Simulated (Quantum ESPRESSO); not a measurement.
**Magnetic state of TlCrTe2 from several starts**

Aim: find out which collinear order of TlCrTe2 costs least.

Program: Quantum ESPRESSO 7.5. Level of theory: PBE; plane waves with GBRV 1.5 PBE potentials, no spin-orbit coupling. Results are calculated unless marked as measured.

## Step 1: Set-up

It takes space group P-3m1 (No. 164, trigonal). The conventional cell has a = 4.110 Å, b = 4.110 Å, c = 7.949 Å, α = 90.00°, β = 90.00°, γ = 120.00°. Nearest to Cr lie 6 Te at 2.78 Å. Nearest to Tl lie 6 Te at 3.46 Å. Te has 3 Cr at 2.78 Å and 3 Tl at 3.46 Å nearest. Farther neighbours and most contacts between anions are not listed.

Structure file:

```cif
data_structure
_symmetry_space_group_name_H-M 'P-3m1'
_symmetry_Int_Tables_number 164
_cell_length_a 4.1098
_cell_length_b 4.1098
_cell_length_c 7.9489
_cell_angle_alpha 90.000
_cell_angle_beta 90.000
_cell_angle_gamma 120.000
_cell_volume 116.27
loop_
_atom_site_label
_atom_site_type_symbol
_atom_site_symmetry_multiplicity
_atom_site_Wyckoff_symbol
_atom_site_fract_x
_atom_site_fract_y
_atom_site_fract_z
_atom_site_occupancy
Cr1 Cr 1 b 0.00000 0.00000 0.50000 1
Tl1 Tl 1 a 0.00000 0.00000 0.00000 1
Te1 Te 2 d 0.66667 0.33333 0.68330 1
```

The cell comes from Materials Project 2023-11-01, a database of computed structures, and need not be the stable phase.

## Step 2: Run 1 (ferro +)

The signs are those of the starting moments on the seeded atoms, the atoms that are given a moment.

ASE passes magmoms on as starting_magnetization. pw.x reads values of 1 or more as Bohr magnetons; where all are smaller, it reads them as fractions of the valence charge.

pw.py reads:

```python
from ase import Atoms
from ase.calculators.espresso import Espresso, EspressoProfile

atoms = Atoms(['Cr', 'Tl', 'Te', 'Te'],
    cell=[[4.10983299, 0.0, 0.0],
         [-2.0549165, 3.55921978, 0.0],
         [0.0, 0.0, 7.94888338]],
    scaled_positions=[[0.0, 0.0, 0.5],
         [0.0, 0.0, 0.0],
         [0.66666667, 0.33333333, 0.68330262],
         [0.33333333, 0.66666667, 0.31669738]],
    pbc=True,
    magmoms=[3.0, 0.0, 0.0, 0.0])
input_data = {
    'control': {'calculation': 'scf', 'prefix': 'pwscf', 'outdir': './tmp', 'disk_io': 'nowf'},
    'system': {'ecutwfc': 40.0, 'ecutrho': 280.0, 'nbnd': 29, 'occupations': 'smearing', 'smearing': 'fd', 'degauss': 0.00734986, 'nspin': 2},
    'electrons': {'conv_thr': 8e-09, 'electron_maxstep': 150, 'mixing_beta': 0.3},
}
atoms.calc = Espresso(
    profile=EspressoProfile(command='mpirun -n 2 pw.x -nk 2', pseudo_dir='pseudo'),
    pseudopotentials={'Te': 'te_pbe_v1.uspp.F.UPF', 'Tl': 'tl_pbe_v1.2.uspp.F.UPF', 'Cr': 'cr_pbe_v1.5.uspp.F.UPF'},
    input_data=input_data,
    kpts=(6, 6, 6),
    koffset=(0, 0, 0))
atoms.get_potential_energy()
energy = atoms.calc.results['free_energy']
print(f'free energy: {energy:.6f} eV')
print('site moments (muB):', atoms.get_magnetic_moments().round(3))
```

The run is started by

```bash
$ OMP_NUM_THREADS=1 python3 pw.py > pw.log
```

Output:

```text
free energy: -5082.142338 eV
site moments (muB): [ 3.14  -0.01  -0.121 -0.121]

--- espresso.pwo ---
Program PWSCF v.7.5 starts

Warning: card &CELL ignored
Warning: card &FCP ignored
Warning: card &RISM ignored

     Message from routine setup:
     using ibrav=0 with symmetry is DISCOURAGED, use correct ibrav instead

     K-points division:     npool     =       2
     Subspace diagonalization in iterative solution of the eigenvalue problem:

     G-vector sticks info
     --------------------
     sticks:   dense  smooth     PW     G-vecs:    dense   smooth      PW
     Sum        1159     673    199                62043    26845    4371

     Using Slab Decomposition

     bravais-lattice index     =            0
     lattice parameter (alat)  =       7.7665  a.u.
     unit-cell volume          =     784.6603 (a.u.)^3
     number of atoms/cell      =            4
     number of atomic types    =            3
     number of electrons       =        39.00
     number of Kohn-Sham states=           29
     kinetic-energy cutoff     =      40.0000  Ry
     charge density cutoff     =     280.0000  Ry
     scf convergence threshold =      8.0E-09
     mixing beta               =       0.3000
     number of iterations used =            8  plain     mixing
     Exchange-correlation= SLA  PW   PBE  PBE
                           (   1   4   3   4   0   0   0)

     celldm(1)=   7.766459  celldm(2)=   0.000000  celldm(3)=   0.000000
     celldm(4)=   0.000000  celldm(5)=   0.000000  celldm(6)=   0.000000

     crystal axes: (cart. coord. in units of alat)
               a(1) = (   1.000000   0.000000   0.000000 )
               a(2) = (  -0.500000   0.866025   0.000000 )
               a(3) = (   0.000000   0.000000   1.934113 )

     reciprocal axes: (cart. coord. in units 2 pi/alat)
               b(1) = (  1.000000  0.577350 -0.000000 )
               b(2) = (  0.000000  1.154701  0.000000 )
               b(3) = (  0.000000 -0.000000  0.517033 )

     PseudoPot. # 1 for Cr read from file:
     cr_pbe_v1.5.uspp.F.UPF
     Pseudo is Ultrasoft + core correction, Zval = 14.0
     Generated by new atomic code, or converted to UPF format
     Using radial grid of  857 points,  6 beta functions with:
                l(1) =   0
                l(2) =   0
                l(3) =   1
                l(4) =   1
                l(5) =   2
                l(6) =   2
     Q(r) pseudized with  8 coefficients,  rinner =    0.950   0.950   0.950
                                                       0.950   0.950

     PseudoPot. # 2 for Tl read from file:
     tl_pbe_v1.2.uspp.F.UPF
     Pseudo is Ultrasoft + core correction, Zval = 13.0
     Generated by new atomic code, or converted to UPF format
     Using radial grid of  899 points,  6 beta functions with:
                l(1) =   0
                l(2) =   0
                l(3) =   1
                l(4) =   1
                l(5) =   2
                l(6) =   2
     Q(r) pseudized with  6 coefficients,  rinner =    1.100   1.100   1.100
                                                       1.100   1.100

     PseudoPot. # 3 for Te read from file:
     te_pbe_v1.uspp.F.UPF
     Pseudo is Ultrasoft + core correction, Zval =  6.0
     Generated by new atomic code, or converted to UPF format
     Using radial grid of  891 points,  5 beta functions with:
                l(1) =   0
                l(2) =   0
                l(3) =   1
                l(4) =   1
                l(5) =   2
     Q(r) pseudized with  6 coefficients,  rinner =    1.800   1.800   1.800
                                                       1.800   1.800

     atomic species   valence    mass     pseudopotential
     Cr               14.00    51.99610     Cr( 1.00)
     Tl               13.00   204.38000     Tl( 1.00)
     Te                6.00   127.60000     Te( 1.00)

     Starting magnetic structure
     atomic species   magnetization
     Cr              0.214
     Tl              0.000
     Te              0.000

     12 Sym. Ops., with inversion, found

   Cartesian axes

     site n.     atom                  positions (alat units)
         1        Cr     tau(   1) = (   0.0000000   0.0000000   0.9670567  )
         2        Tl     tau(   2) = (   0.0000000   0.0000000   0.0000000  )
         3        Te     tau(   3) = (   0.5000000   0.2886751   1.3215848  )
         4        Te     tau(   4) = (  -0.0000000   0.5773503   0.6125287  )

     number of k points=    34  Fermi-Dirac smearing, width (Ry)=  0.0073
                       cart. coord. in units 2pi/alat
        k(    1) = (   0.0000000   0.0000000   0.0000000), wk =   0.0046296
        k(    2) = (   0.0000000   0.0000000   0.0861721), wk =   0.0092593
        k(    3) = (   0.0000000   0.0000000   0.1723442), wk =   0.0092593
        k(    4) = (   0.0000000   0.0000000  -0.2585164), wk =   0.0046296
        k(    5) = (   0.0000000   0.1924501   0.0000000), wk =   0.0277778
        [... 29 further k-points ...]

     Dense  grid:    62043 G-vectors     FFT dimensions: (  45,  45,  81)

     Smooth grid:    26845 G-vectors     FFT dimensions: (  32,  32,  64)

     Generating pointlists ...
     new r_m :   0.2795 (alat units)  2.1705 (a.u.) for type    1
     new r_m :   0.3472 (alat units)  2.6966 (a.u.) for type    2
     new r_m :   0.2795 (alat units)  2.1705 (a.u.) for type    3

     Initial potential from superposition of free atoms

     starting charge      37.9947, renormalised to      39.0000

     negative rho (up, down):  2.630E-02 2.605E-02
     Starting wfcs are   27 randomized atomic wfcs +    2 random wfcs

     Self-consistent Calculation

     iteration #  1     ecut=    40.00 Ry     beta= 0.30
     Davidson diagonalization with overlap
     ethr =  1.00E-02,  avg # of iterations =  5.8

     negative rho (up, down):  2.633E-02 2.702E-02

     total energy              =    -370.72549570 Ry
     estimated scf accuracy    <       7.01267852 Ry

     total magnetization       =     2.00 Bohr mag/cell
     absolute magnetization    =     2.35 Bohr mag/cell

     iteration #  2     ecut=    40.00 Ry     beta= 0.30
     Davidson diagonalization with overlap
     ethr =  1.00E-02,  avg # of iterations =  2.9

     negative rho (up, down):  2.616E-02 2.706E-02

     total energy              =    -372.47374279 Ry
     estimated scf accuracy    <      21.36449966 Ry

     total magnetization       =     0.06 Bohr mag/cell
     absolute magnetization    =     0.15 Bohr mag/cell

     iteration #  3     ecut=    40.00 Ry     beta= 0.30
     Davidson diagonalization with overlap
     ethr =  1.00E-02,  avg # of iterations =  2.8

     negative rho (up, down):  2.616E-02 2.706E-02

     total energy              =    -373.52547932 Ry
     estimated scf accuracy    <       0.99354012 Ry

     total magnetization       =     2.68 Bohr mag/cell
     absolute magnetization    =     2.91 Bohr mag/cell

     [... further iterations left out ...]

     iteration # 21     ecut=    40.00 Ry     beta= 0.30
     Davidson diagonalization with overlap
     ethr =  7.46E-08,  avg # of iterations =  1.8

     negative rho (up, down):  2.499E-02 2.744E-02

     total energy              =    -373.53060436 Ry
     estimated scf accuracy    <       0.00000071 Ry

     total magnetization       =     3.06 Bohr mag/cell
     absolute magnetization    =     3.86 Bohr mag/cell

     iteration # 22     ecut=    40.00 Ry     beta= 0.30
     Davidson diagonalization with overlap
     ethr =  1.83E-09,  avg # of iterations =  4.2

     negative rho (up, down):  2.498E-02 2.743E-02

     total energy              =    -373.53060473 Ry
     estimated scf accuracy    <       0.00000089 Ry

     total magnetization       =     3.06 Bohr mag/cell
     absolute magnetization    =     3.86 Bohr mag/cell

     iteration # 23     ecut=    40.00 Ry     beta= 0.30
     Davidson diagonalization with overlap
     ethr =  1.83E-09,  avg # of iterations =  1.5

     negative rho (up, down):  2.498E-02 2.743E-02

     total energy              =    -373.53060489 Ry
     estimated scf accuracy    <       0.00000005 Ry

     total magnetization       =     3.06 Bohr mag/cell
     absolute magnetization    =     3.86 Bohr mag/cell

     iteration # 24     ecut=    40.00 Ry     beta= 0.30
     Davidson diagonalization with overlap
     ethr =  1.33E-10,  avg # of iterations =  3.3

     negative rho (up, down):  2.498E-02 2.743E-02

     Magnetic moment per site  (integrated on atomic sphere of radius R)
     atom   1 (R=0.279)  charge= 12.5368  magn=  3.1400
     atom   2 (R=0.347)  charge= 11.7291  magn= -0.0095
     atom   3 (R=0.279)  charge=  3.3787  magn= -0.1212
     atom   4 (R=0.279)  charge=  3.3787  magn= -0.1212

     End of self-consistent calculation

     [... lines left out ...]
     the Fermi energy is     7.9294 ev

!    total energy              =    -373.53060491 Ry
     estimated scf accuracy    <          5.3E-09 Ry
     smearing contrib. (-TS)   =      -0.00263746 Ry
     internal energy E=F+TS    =    -373.52796745 Ry

     The total energy is F=E-TS. E is the sum of the following terms:
     one-electron contribution =    -164.94317360 Ry
     hartree contribution      =     101.16085144 Ry
     xc contribution           =    -113.54857646 Ry
     ewald contribution        =    -196.19706883 Ry

     total magnetization       =     3.06 Bohr mag/cell
     absolute magnetization    =     3.86 Bohr mag/cell

     convergence has been achieved in  24 iterations

=------------------------------------------------------------------------------=
   JOB DONE.
=------------------------------------------------------------------------------=
```

It took 1.8 min on 2 MPI ranks of Arm Neoverse V1, shared host; peak memory 0.54 GiB; 3.5 min of CPU time.

Spin moment in the atom's sphere by atom:

| atom | spin moment in the atom's sphere (μB) |
| --- | --- |
| Cr1 | 3.14 |
| Tl2 | -0.01 |
| Te3 | -0.12 |
| Te4 | -0.12 |

This step gave:

| Item | Value |
| --- | --- |
| smearing term TS | 0.03588 eV |
| magnetization | 3.062 μB |
| absolute magnetization | 3.86 μB |
| final state | ferromagnetic |

(Continued in part 2 of 2.)

[Logs and program files are shortened in this print: banners, set-up blocks, solver, clock and traceback lines can be left out without a mark of their own.]

[Logs are printed without paths, hosts, clocks, repeated set-up lines and the standing remarks that a program may print on its own settings, such as how far it seeks lower states.]

[Hosts, paths, dates, database ids (printed as entryN), source tags and the programs' standing remarks are cut or masked in the printed files.]

[Where a cell is said to come from a database of computed structures, the database is the Materials Project.]
